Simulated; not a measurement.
Wanted: a low index with the onset over 4 eV, as computed with an electronic-structure code, PBE, independent particles, without spin-orbit coupling.

Problem. Which candidate fits best?
A. CsSnBr3 (Pm-3m)
B. CdS (P6_3mc)
C. CdSe (P6_3mc)
D. AlN (F-43m)
E. TiO2 (Imma)

Solution. D. AlN: onset 4.19 eV, n(1550 nm) = 2.18, ε∞ 4.73; TiO2: onset 2.31 eV, n(1550 nm) = 3.06, ε∞ 9.03/7.58/7.57; CdSe: onset 0.77 eV, n(1550 nm) = 2.98, ε∞ 7.86/7.83; CsSnBr3: onset 0.58 eV, n(1550 nm) = 2.82, ε∞ 7.30; CdS: onset 1.24 eV, n(1550 nm) = 2.58, ε∞ 6.37/6.44. Onset means α over 10⁴ cm⁻¹ along the first axis, or the direct gap if that lies higher, at a semilocal gap, which is as a rule too small; an indirect gap lets a real crystal absorb weakly lower down.

Wall times in the study that this comes from, which may hold more runs than are used here (PBE, cutoff 420 eV), on shared hosts:

| run | formula | atoms | k-mesh | dense mesh | hardware | wall time |
| --- | --- | --- | --- | --- | --- | --- |
| SCF and bands | TiO2 | 12 | 5×5×5 | – | 4 threads of Arm Neoverse V1 | 8.5 s |
| SCF and optical response | TiO2 | 12 | 5×5×5 | 6×6×6 | 4 threads of Arm Neoverse V1 | 2.4 min |
| SCF and bands | CdSe | 4 | 6×6×3 | – | 4 threads of Intel Xeon 6975P-C (Granite Rapids) | 2.9 s |
| SCF and optical response | CdSe | 4 | 6×6×3 | 9×9×5 | 4 threads of Intel Xeon 6975P-C (Granite Rapids) | 78 s |
| SCF and bands | AlN | 2 | 9×9×9 | – | 4 threads of Intel Xeon Platinum 8488C (Sapphire Rapids) | 4.7 s |
| SCF and optical response | AlN | 2 | 9×9×9 | 10×10×10 | 4 threads of Intel Xeon Platinum 8488C (Sapphire Rapids) | 2.1 s |
| SCF and bands | CsSnBr3 | 5 | 4×4×4 | – | 2 threads of Arm Neoverse V2 | 5.6 s |
| SCF and optical response | CsSnBr3 | 5 | 4×4×4 | 4×4×4 | 2 threads of Arm Neoverse V2 | 34 s |
| SCF and bands | CdS | 4 | 7×7×4 | – | 4 threads of Arm Neoverse V2 | 3.3 s |
| SCF and optical response | CdS | 4 | 7×7×4 | 6×6×4 | 4 threads of Arm Neoverse V2 | 42 s |
